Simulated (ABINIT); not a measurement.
# RbBr (Pm-3m): G0W0 with ABINIT, start to end, part 2 of 3

Aim: the G0W0 gap of RbBr (Pm-3m) on LDA, step by step.

ABINIT 10.8.3; LDA and many-body steps on it, plane waves. Known limits of the many-body steps: not at the basis limit; no spin-orbit coupling; coarse k mesh.

So far. Step 2 (Ground state): The gap is indirect, with the least direct gap 0.16 eV higher.

## Step 3: Bands along the symmetry lines

Level of this step: DFT, LDA, plane waves, norm-conserving pseudopotentials (ABINIT).

Levels along a band path, at the cheap level, show where the edges lie and whether the meshes to come will hold them.

The input, run.abi:

```
acell 3*1.0 Angstrom
rprim 
  4.126077300000 0.000000000000 0.000000000000
  0.000000000000 4.126077300000 0.000000000000
  0.000000000000 0.000000000000 4.126077300000
ntypat 2
znucl 37 35
natom 2
typat 1 2
xred 
  0.000000000000 0.000000000000 0.000000000000
  0.500000000000 0.500000000000 0.500000000000
pp_dirpath "pseudos"
pseudos "Rb.upf, Br.upf"
ecut 18
iscf -2
irdden 1
kptopt 0
nkpt 50
kpt 
  0.00000000 0.00000000 0.00000000
  0.00000000 0.06250000 0.00000000
  0.00000000 0.12500000 0.00000000
  0.00000000 0.18750000 0.00000000
  0.00000000 0.25000000 0.00000000
  0.00000000 0.31250000 0.00000000
  0.00000000 0.37500000 0.00000000
  0.00000000 0.43750000 0.00000000
  0.00000000 0.50000000 0.00000000
  0.06250000 0.50000000 0.00000000
  0.12500000 0.50000000 0.00000000
  0.18750000 0.50000000 0.00000000
  0.25000000 0.50000000 0.00000000
  0.31250000 0.50000000 0.00000000
  0.37500000 0.50000000 0.00000000
  0.43750000 0.50000000 0.00000000
  0.50000000 0.50000000 0.00000000
  0.43750000 0.43750000 0.00000000
  0.37500000 0.37500000 0.00000000
  0.31250000 0.31250000 0.00000000
  0.25000000 0.25000000 0.00000000
  0.18750000 0.18750000 0.00000000
  0.12500000 0.12500000 0.00000000
  0.06250000 0.06250000 0.00000000
  0.00000000 0.00000000 0.00000000
  0.06250000 0.06250000 0.06250000
  0.12500000 0.12500000 0.12500000
  0.18750000 0.18750000 0.18750000
  0.25000000 0.25000000 0.25000000
  0.31250000 0.31250000 0.31250000
  0.37500000 0.37500000 0.37500000
  0.43750000 0.43750000 0.43750000
  0.50000000 0.50000000 0.50000000
  0.43750000 0.50000000 0.43750000
  0.37500000 0.50000000 0.37500000
  0.31250000 0.50000000 0.31250000
  0.25000000 0.50000000 0.25000000
  0.18750000 0.50000000 0.18750000
  0.12500000 0.50000000 0.12500000
  0.06250000 0.50000000 0.06250000
  0.00000000 0.50000000 0.00000000
  0.50000000 0.50000000 0.50000000
  0.50000000 0.50000000 0.43750000
  0.50000000 0.50000000 0.37500000
  0.50000000 0.50000000 0.31250000
  0.50000000 0.50000000 0.25000000
  0.50000000 0.50000000 0.18750000
  0.50000000 0.50000000 0.12500000
  0.50000000 0.50000000 0.06250000
  0.50000000 0.50000000 0.00000000
istwfk *1
nband 15
nbdbuf 2
tolwfr 1e-08
nstep 40
prtwf 0
prtvol 0
indata_prefix "in"
outdata_prefix "out"
tmpdata_prefix "tmp"
```

Command:

```sh
OMP_NUM_THREADS=1 mpirun -n 4 abinit run.abi > log
```

Numbers of over 12 decimals in the logs are rounded to 6 here.

The log of the run:

```text
.Version 10.8.3 of ABINIT. v10.8.2 released Aug 2026.

 Symmetries : space group Pm -3 m (#221); Bravais cP (primitive cubic)
[... echo of the input left out ...]
== DATASET  1 ==================================================================
-   mpi_nproc: 4, omp_nthreads: 1 (-1 if OMP is not activated)

--- !DatasetInfo
iteration_state: {dtset: 1, }
dimensions: {natom: 2, nkpt: 50, mband: 15, nsppol: 1, nspinor: 1, nspden: 1, mpw: 1755, }
cutoff_energies: {ecut:  18.0, pawecutdg:  -1.0, }
electrons: {nelect:   1.60000000E+01, charge:   0.00000000E+00, occopt:   1.00000000E+00, tsmear:   1.00000000E-02, }

 Real(R)+Recip(G) space primitive vectors, cartesian coordinates (Bohr,Bohr^-1):
 R(1)=  7.7971561  0.0000000  0.0000000  G(1)=  0.1282519  0.0000000  0.0000000
 R(2)=  0.0000000  7.7971561  0.0000000  G(2)=  0.0000000  0.1282519  0.0000000
 R(3)=  0.0000000  0.0000000  7.7971561  G(3)=  0.0000000  0.0000000  0.1282519
 Unit cell volume ucvol=  4.7403312E+02 bohr^3
 Angles (23,13,12)=  9.00000000E+01  9.00000000E+01  9.00000000E+01 degrees

 getcut: wavevector=  0.0000  0.0000  0.0000  ngfft=  30  30  30
         ecut(hartree)=     18.000   => boxcut(ratio)=   2.01458

--- Pseudopotential description ------------------------------------------------
- Rb Generated using ONCVPSP code by D. R. Hamann
- 37.00000   9.00000  180309                  znucl, zion, pspdat
12 -1012 2 -1 2226                            pspcod,pspxc,lmax,lloc,mmax
     nproj     2     2     2
  pspatm : epsatm=   34.43095479
         --- l  ekb(1:nproj) -->
             0    9.016699   -0.508289
             1    3.217695   -0.387021
             2    1.152608   -1.054299
 pspatm: atomic psp has been read  and splines computed

- Br Generated using ONCVPSP code by D. R. Hamann
- 35.00000   7.00000  180309                  znucl, zion, pspdat
12 -1012 2 -1 1084                            pspcod,pspxc,lmax,lloc,mmax
     nproj     2     2     2
  pspatm : epsatm=   10.24179696
         --- l  ekb(1:nproj) -->
[...]
pspatm: atomic psp has been read  and splines computed

--------------------------------------------------------------------------------

================================================================================
 prteigrs : about to open file out_EIG
 Non-SCF case, kpt    1 (  0.00000  0.00000  0.00000), residuals and eigenvalues=
  2.39E-09  4.89E-09  1.55E-09  2.73E-09  6.38E-09  1.12E-09  2.26E-09  4.02E-09
  5.20E-09  3.50E-09  6.43E-09  1.19E-09  9.57E-09  2.92E-08  3.44E-06
 -9.2222E-01 -4.6889E-01 -3.3326E-01 -3.3326E-01 -3.3326E-01 -8.1143E-03
 -8.1143E-03 -8.1143E-03  1.3270E-01  1.9317E-01  1.9317E-01  3.5873E-01
[...]
Non-SCF case, kpt    2 (  0.00000  0.06250  0.00000), residuals and eigenvalues=
  9.84E-09  1.83E-09  1.20E-09  2.92E-09  8.92E-09  2.26E-09  3.48E-09  9.28E-09
[...]
2.38E-09  4.81E-09  2.63E-09  2.90E-09  7.72E-09  2.24E-09  3.76E-09  8.81E-09
  5.98E-09  1.49E-09  5.69E-09  4.03E-09  9.21E-09  6.43E-09  1.88E-06
[...]
Non-SCF case, kpt   49 (  0.50000  0.50000  0.06250), residuals and eigenvalues=
[...]
Non-SCF case, kpt   50 (  0.50000  0.50000  0.00000), residuals and eigenvalues=
[...]
-9.2066E-01 -4.6187E-01 -3.4532E-01 -3.4532E-01 -3.3007E-01 -4.1899E-02
 -4.1899E-02 -2.2786E-03  1.8122E-01  2.1664E-01  2.8405E-01  2.8405E-01
[...]
--- !ResultsGS
iteration_state: {dtset: 1, }
comment   : Summary of ground state results
lattice_vectors:
- [  7.7971561,   0.0000000,   0.0000000, ]
- [  0.0000000,   7.7971561,   0.0000000, ]
- [  0.0000000,   0.0000000,   7.7971561, ]
lattice_lengths: [   7.79716,    7.79716,    7.79716, ]
lattice_angles: [ 90.000,  90.000,  90.000, ] # degrees, (23, 13, 12)
lattice_volume:   4.7403312E+02
convergence: {deltae:  0.000E+00, res2:  0.000E+00, residm:  9.977E-09, diffor:  0.000E+00, }
etotal    :  -4.30166251E+01
entropy   :   0.00000000E+00
fermie    :  -2.27857839E-03
cartesian_stress_tensor: null
pressure_GPa: null
xred      :
- [  0.0000E+00,   0.0000E+00,   0.0000E+00, Rb]
- [  5.0000E-01,   5.0000E-01,   5.0000E-01, Br]
cartesian_forces: null
force_length_stats: {min: null, max: null, mean: null, }

 Integrated electronic density in atomic spheres:
 ------------------------------------------------
 Atom  Sphere_radius  Integrated_density
[...]
================================================================================

 ----iterations are completed or convergence reached----

 Mean square residual over all n,k,spin=   49.158E-10; max=  99.771E-10
 reduced coordinates (array xred) for    2 atoms
       0.000000000000      0.000000000000      0.000000000000
       0.500000000000      0.500000000000      0.500000000000

 cartesian coordinates (angstrom) at end:
    1      0.000000     0.000000     0.000000
    2      2.063039     2.063039     2.063039
 length scales=  1.889726125908  1.889726125908  1.889726125908 bohr
              =  1.000000000000  1.000000000000  1.000000000000 angstroms
 prteigrs : about to open file out_EIG
 Eigenvalues (hartree) for nkpt=  50  k points:
 kpt#   1, nband= 15, wtk=  1.00000, kpt=  0.0000  0.0000  0.0000 (reduced coord)
[...]
kpt#   2, nband= 15, wtk=  1.00000, kpt=  0.0000  0.0625  0.0000 (reduced coord)
[...]
kpt#   3, nband= 15, wtk=  1.00000, kpt=  0.0000  0.1250  0.0000 (reduced coord)
[...]
kpt#  49, nband= 15, wtk=  1.00000, kpt=  0.5000  0.5000  0.0625 (reduced coord)
  -0.92067   -0.46172   -0.34521   -0.34521   -0.33057   -0.04233   -0.04233   -0.00486
   0.18407    0.22123    0.28376    0.28376    0.37987    0.37987    0.42383
 kpt#  50, nband= 15, wtk=  1.00000, kpt=  0.5000  0.5000  0.0000 (reduced coord)
  -0.92066   -0.46187   -0.34532   -0.34532   -0.33007   -0.04190   -0.04190   -0.00228
   0.18122    0.21664    0.28405    0.28405    0.38126    0.38127    0.42120

== END DATASET(S) ==============================================================
================================================================================

 -outvars: echo values of variables after computation  --------
            nband          15
             nkpt          50
          spgroup         221
 [... the other variables as echoed above ...]

 Calculation completed.
```

Run time: 7.1 s. Hardware: 4 MPI ranks of Arm Neoverse V1, shared host; peak memory 0.24 GiB.

Numbers from this step:

```
gap                        : 3.673 eV
k of the valence top       : 0.5, 0.5, 0
k of the conduction bottom : 0, 0, 0
least direct gap           : 3.832 eV
```

The gap is 3.673 eV, as in the run before at this level.

Electronic bands along the path, in eV, zero at the top of the highest filled band; v1 is the highest filled band, c1 the lowest empty one:

| point | v4 | v3 | v2 | v1 | c1 | c2 | c3 | c4 |
| --- | --- | --- | --- | --- | --- | --- | --- | --- |
| Γ | -9.01 | -0.16 | -0.16 | -0.16 | 3.67 | 5.32 | 5.32 | 9.82 |
| halfway | -8.98 | -1.12 | -0.20 | -0.20 | 5.00 | 5.78 | 6.54 | 9.59 |
| X | -8.96 | -1.80 | -0.24 | -0.24 | 6.62 | 6.77 | 7.34 | 8.49 |
| halfway | -8.94 | -1.45 | -0.70 | -0.12 | 5.88 | 6.43 | 8.07 | 8.56 |
| M | -8.92 | -1.08 | -1.08 | 0.00 | 4.99 | 5.96 | 7.79 | 7.79 |
| halfway | -8.96 | -1.10 | -0.70 | -0.16 | 5.58 | 6.22 | 7.34 | 8.60 |
| Γ | -9.01 | -0.16 | -0.16 | -0.16 | 3.67 | 5.32 | 5.32 | 9.82 |
| halfway | -9.07 | -0.89 | -0.78 | -0.78 | 6.53 | 7.24 | 7.24 | 7.74 |
| R | -9.25 | -1.38 | -1.38 | -1.38 | 7.95 | 7.95 | 7.95 | 9.17 |
| halfway | -9.10 | -1.33 | -0.87 | -0.61 | 6.47 | 7.13 | 7.14 | 8.73 |
| X | -8.96 | -1.80 | -0.24 | -0.24 | 6.62 | 6.77 | 7.34 | 8.49 |
| jump to R | -9.25 | -1.38 | -1.38 | -1.38 | 7.95 | 7.95 | 7.95 | 9.17 |
| halfway | -9.09 | -1.23 | -1.23 | -0.78 | 6.14 | 7.54 | 7.76 | 7.76 |
| M | -8.92 | -1.08 | -1.08 | 0.00 | 4.99 | 5.96 | 7.79 | 7.79 |

The electronic bands as a text plot (rows in eV, shown from -8.0 to 8.6 only):

```
    8.2 |       ++  ++  ++++            ++ ++ +++     +++++ +
    7.5 |     ++++++  ++++  ++          ++++++  ++++    +++++++++
    6.8 |   ++ +++++          +       +++++++    +++++++++  + +
    6.1 |  + ++    +++++++++++++     +              +        + ++
    5.5 |+++++       +  ++++++ ++++++ ++                      ++
    4.8 |  ++         ++      ++     +                          +
    4.1 |++                     ++ ++
    3.4 |                         +
    2.7 |
    2.0 |
    1.3 |
    0.6 |
   -0.1 |*****************************                ****     **
   -0.8 | **       *************     ********     ******    *** *
   -1.4 |   **** ****** ******             ************** ******
   -2.1 |       *                                        *
   -2.8 |
   -3.5 |
   -4.2 |
   -4.9 |
   -5.6 |
   -6.3 |
   -7.0 |
   -7.7 |
         Γ      X      M          Γ            R        X|R     M
```

## Step 4: Empty states on the mesh, 4×4×4 mesh, 62 bands

The sums over transitions need many empty states on a uniform mesh; this step solves for them.

The input, run.abi:

```
acell 3*1.0 Angstrom
rprim 
  4.126077300000 0.000000000000 0.000000000000
  0.000000000000 4.126077300000 0.000000000000
  0.000000000000 0.000000000000 4.126077300000
ntypat 2
znucl 37 35
natom 2
typat 1 2
xred 
  0.000000000000 0.000000000000 0.000000000000
  0.500000000000 0.500000000000 0.500000000000
pp_dirpath "pseudos"
pseudos "Rb.upf, Br.upf"
ecut 18
ngkpt 4 4 4
nshiftk 1
shiftk 0 0 0
kptopt 1
chksymbreak 0
irdden 1
istwfk *1
nband 62
prtvol 0
optdriver 6
gwr_task "HDIAGO"
paral_kgb 0
occopt 1
indata_prefix "in"
outdata_prefix "out"
tmpdata_prefix "tmp"
```

The log of the run:

```text
[banner, memory and clock lines left out]
.Version 10.8.3 of ABINIT. v10.8.2 released Aug 2026.

 Symmetries : space group Pm -3 m (#221); Bravais cP (primitive cubic)
[... echo of the input left out ...]
== DATASET  1 ==================================================================
-   mpi_nproc: 4, omp_nthreads: 1 (-1 if OMP is not activated)

--- !DatasetInfo
iteration_state: {dtset: 1, }
dimensions: {natom: 2, nkpt: 10, mband: 62, nsppol: 1, nspinor: 1, nspden: 1, mpw: 1750, }
cutoff_energies: {ecut:  18.0, pawecutdg:  -1.0, }
electrons: {nelect:   1.60000000E+01, charge:   0.00000000E+00, occopt:   1.00000000E+00, tsmear:   1.00000000E-02, }

.Using double precision arithmetic; gwpc =  8

- Reading GS density from: in_DEN

--- Pseudopotential description ------------------------------------------------
- Rb Generated using ONCVPSP code by D. R. Hamann
- 37.00000   9.00000  180309                  znucl, zion, pspdat
12 -1012 2 -1 2226                            pspcod,pspxc,lmax,lloc,mmax
     nproj     2     2     2
  pspatm : epsatm=   34.43095479
         --- l  ekb(1:nproj) -->
             0    9.016699   -0.508289
             1    3.217695   -0.387021
             2    1.152608   -1.054299
 pspatm: atomic psp has been read  and splines computed

- Br Generated using ONCVPSP code by D. R. Hamann
- 35.00000   7.00000  180309                  znucl, zion, pspdat
12 -1012 2 -1 1084                            pspcod,pspxc,lmax,lloc,mmax
     nproj     2     2     2
  pspatm : epsatm=   10.24179696
         --- l  ekb(1:nproj) -->
             0    8.567727    0.916355
             1    5.485988    0.898697
             2    2.423121    0.400160
 pspatm: atomic psp has been read  and splines computed

   7.14764028E+02                                ecore*ucvol(ha*bohr**3)

 Total charge density [el/Bohr^3]
)     Maximum=    3.1648E-01  at reduced coord.    0.0000    0.0000    0.8667
)     Minimum=    7.9844E-04  at reduced coord.    0.5000    0.5000    0.5000
   Integrated=    1.6000E+01

 === KS gaps after direct diagonalization ===
 Indirect band gap semiconductor
 Fundamental gap:     3.673 (eV)
   VBM:    -0.062 (eV) at k: [ 5.0000E-01,  5.0000E-01,  0.0000E+00]
   CBM:     3.611 (eV) at k: [ 0.0000E+00,  0.0000E+00,  0.0000E+00]
 Direct gap:         3.832 (eV) at k: [ 0.0000E+00,  0.0000E+00,  0.0000E+00]

== END DATASET(S) ==============================================================

 -outvars: echo values of variables after computation  --------
           etotal      0.0000000000E+00
            nband          62
             nkpt          10
          spgroup         221
 [... the other variables as echoed above ...]

 Calculation completed.
```

Wall time 16 s (4 MPI ranks); peak memory 0.88 GiB.

This step gave:

| Property | Result |
| --- | --- |
| gap | 3.673 eV |
| k of the valence top | 0.5, 0.5, 0 |
| k of the conduction bottom | 0, 0, 0 |
| least direct gap | 3.832 eV |
| k points computed | 10 |
| lowest point of the top converged band, above the valence top | 37.20 eV |

On this mesh the gap is 3.673 eV.

## Step 5: Screening, 4×4×4 mesh, 54 bands, screening to 106.1 eV

The RPA dielectric matrix is built and inverted for each q.

This step: RPA screening on LDA, plane waves, norm-conserving pseudopotentials.

Edit run.abi of step 4 so:

```diff
@@ -20,10 +20,11 @@
 chksymbreak 0
-irdden 1
 istwfk *1
-nband 62
-prtvol 0
-optdriver 6
-gwr_task "HDIAGO"
-paral_kgb 0
 occopt 1
+irdwfk 1
+optdriver 3
+nband 54
+ecuteps 3.9
+inclvkb 2
+awtr 1
+symchi 1
 indata_prefix "in"
```

The log of the run:

```text
.Version 10.8.3 of ABINIT. v10.8.2 released Aug 2026.

 Symmetries : space group Pm -3 m (#221); Bravais cP (primitive cubic)
[... echo of the input left out ...]
== DATASET  1 ==================================================================
-   mpi_nproc: 4, omp_nthreads: 1 (-1 if OMP is not activated)

--- !DatasetInfo
iteration_state: {dtset: 1, }
dimensions: {natom: 2, nkpt: 10, mband: 54, nsppol: 1, nspinor: 1, nspden: 1, mpw: 1750, }
cutoff_energies: {ecut:  18.0, pawecutdg:  -1.0, }
electrons: {nelect:   1.60000000E+01, charge:   0.00000000E+00, occopt:   1.00000000E+00, tsmear:   1.00000000E-02, }

 SCREENING: Calculation of the susceptibility and dielectric matrices

 Based on a program developped by R.W. Godby, V. Olevano, G. Onida, and L. Reining.
 Incorporated in ABINIT by V. Olevano, G.-M. Rignanese, and M. Torrent.
.Using double precision arithmetic ; gwpc =  8

[... cell and pseudopotentials left out ...]
--------------------------------------------------------------------------------

 ==== K-mesh for the wavefunctions ====
 Number of points in the irreducible wedge :    10
[... list of points left out ...]
 Together with 48 symmetry operations and time-reversal symmetry
 yields    64 points in the full Brillouin Zone.

 ==== Q-mesh for the screening function ====
 Number of points in the irreducible wedge :    10
[... list of points left out ...]
 Together with 48 symmetry operations and time-reversal symmetry
 yields    64 points in the full Brillouin Zone.

 setmesh: FFT mesh size selected  =    24x   24x   24
          total number of points  =        13824

 vcoul_init : cutoff-mode = AUXILIARY_FUNCTION
 q-points for optical limit:   1
     1)      0.000010    0.000020    0.000030

- screening: taking advantage of time-reversal symmetry
- Maximum band index for partially occupied states nbvw = 8
- Remaining bands to be divided among processors   nbcw = 46
- Number of bands treated by each node ~11

 Number of electrons calculated from density =   16.0000; Expected =   16.0000
 average of density, n =  0.033753
 r_s =    1.9196
 omega_plasma =   17.7219 [eV]

 calculating chi0 at frequencies [eV] :
  1    0.000000E+00    0.000000E+00
  2    0.000000E+00    1.772194E+01

--------------------------------------------------------------------------------
  q-point number  1        q = ( 0.000000, 0.000000, 0.000000) [r.l.u.]
--------------------------------------------------------------------------------
[... chi0 elements left out ...]
 For q-point:  0.000010 0.000020 0.000030
  dielectric constant =   2.8686
  dielectric constant without local fields =   3.4032

  Average fulfillment of the sum rule on Im[epsilon] for q-point    1 :     68.51  [%]
[... wings left out ...]
  q-point number  2        q = ( 0.250000, 0.000000, 0.000000) [r.l.u.]
--------------------------------------------------------------------------------
[... chi0 elements left out ...]
  Average fulfillment of the sum rule on Im[epsilon] for q-point    2 :     86.91  [%]

 [... 8 further q-points ...]
```

Run time: 11 s. Hardware: 4 MPI ranks; peak memory 0.47 GiB; 43 s of CPU time.

This step gave:

| Item | Value |
| --- | --- |
| ε∞ with local fields, on this mesh, along the program's q direction | 2.869 |
| the same without local fields | 3.403 |
| plasma frequency | 17.72 eV |
| plane waves in the screening matrix | 179 |

Local fields lower ε∞ by 16 %. On a Γ-centred mesh this coarse the value itself is usually too large, while a short band sum pulls it down.

(Continued in part 3 of 3.)

[Paths, hosts, dates, memory and timing lines, banners, echoed tables and standing remarks are left out of the program output.]

[Logs are printed without paths, hosts, clocks, repeated set-up lines and the standing remarks that a program may print on its own settings, such as how far it seeks lower states.]

[Runs of the session that timed out or met a known fault of the program may be left out.]

[Hosts, paths, dates, database ids (printed as entryN), source tags and the programs' standing remarks are cut or masked in the printed files.]

[G0W0 gaps are taken among the corrected bands and points alone; a level outside them can change the order at an edge.]

[Where the unnamed code stands beside ABINIT at settings called matched, ABINIT's density can come from a denser mesh and the files from another edition; pairs whose starting gaps differed by over 0.03 eV were left out, so agreement reads better than it is.]
